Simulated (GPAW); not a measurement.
Computed results, one entry a study.

### Optical response of BP

The structure is cubic, space group F-43m (No. 216). Conventional cell: a = 4.538 Å, b = 4.538 Å, c = 4.538 Å, α = 90.00°, β = 90.00°, γ = 90.00°. P has 4 B at 1.97 Å nearest. B has 4 P at 1.97 Å nearest. Farther neighbours are not listed.

```xyz
2
Lattice="0.0000 2.2690 2.2690 2.2690 0.0000 2.2690 2.2690 2.2690 0.0000" Properties=species:S:1:pos:R:3 pbc="T T T"
P     3.4035    3.4035    3.4035
B     0.0000    0.0000    0.0000
```

* method: DFT, LDA, plane-wave PAW (GPAW data sets), scalar-relativistic, RPA, optical limit (and 2 further levels or steps)
* program: GPAW 26.7.0
* settings of one run: response mesh 16×16×16, line width 0.1 eV, local field cutoff 30 eV, cutoff 450 eV, RPA kernel
* cost: 3 runs, 32 s in all on 1 thread of Arm Neoverse V1, shared host (the runs of this entry)
* notes: Excitons and phonon-assisted transitions are missing; LDA gaps are as a rule too small, which pulls the onset down and ε∞ up. Distinct maxima of Im ε, read by a parabola through the highest points, lie at 5.75 eV (32), 6.26 eV (33) and 8.06 eV (9.6).
* electronic dielectric constant ε∞, mean over x, y and z (by symmetry where fewer were run) (RPA): 9.08
* main peak of Im epsilon, first axis: 6.26 eV

At this level (LDA, RPA) BP has ε∞ = 9.08 and n = 3.04 at 1550 nm, and Im ε peaks at 6.3 eV. On the mesh the gap is 1.20 eV and the least direct gap 3.38 eV, so on this mesh the band edges lie at different points.

[Machine, clock and banner lines and Python warnings are left out of the logs.]

[Logs are printed without paths, hosts, clocks, repeated set-up lines and the standing remarks that a program may print on its own settings, such as how far it seeks lower states.]

[Hosts, paths, dates, database ids (printed as entryN), source tags and the programs' standing remarks are cut or masked in the printed files.]
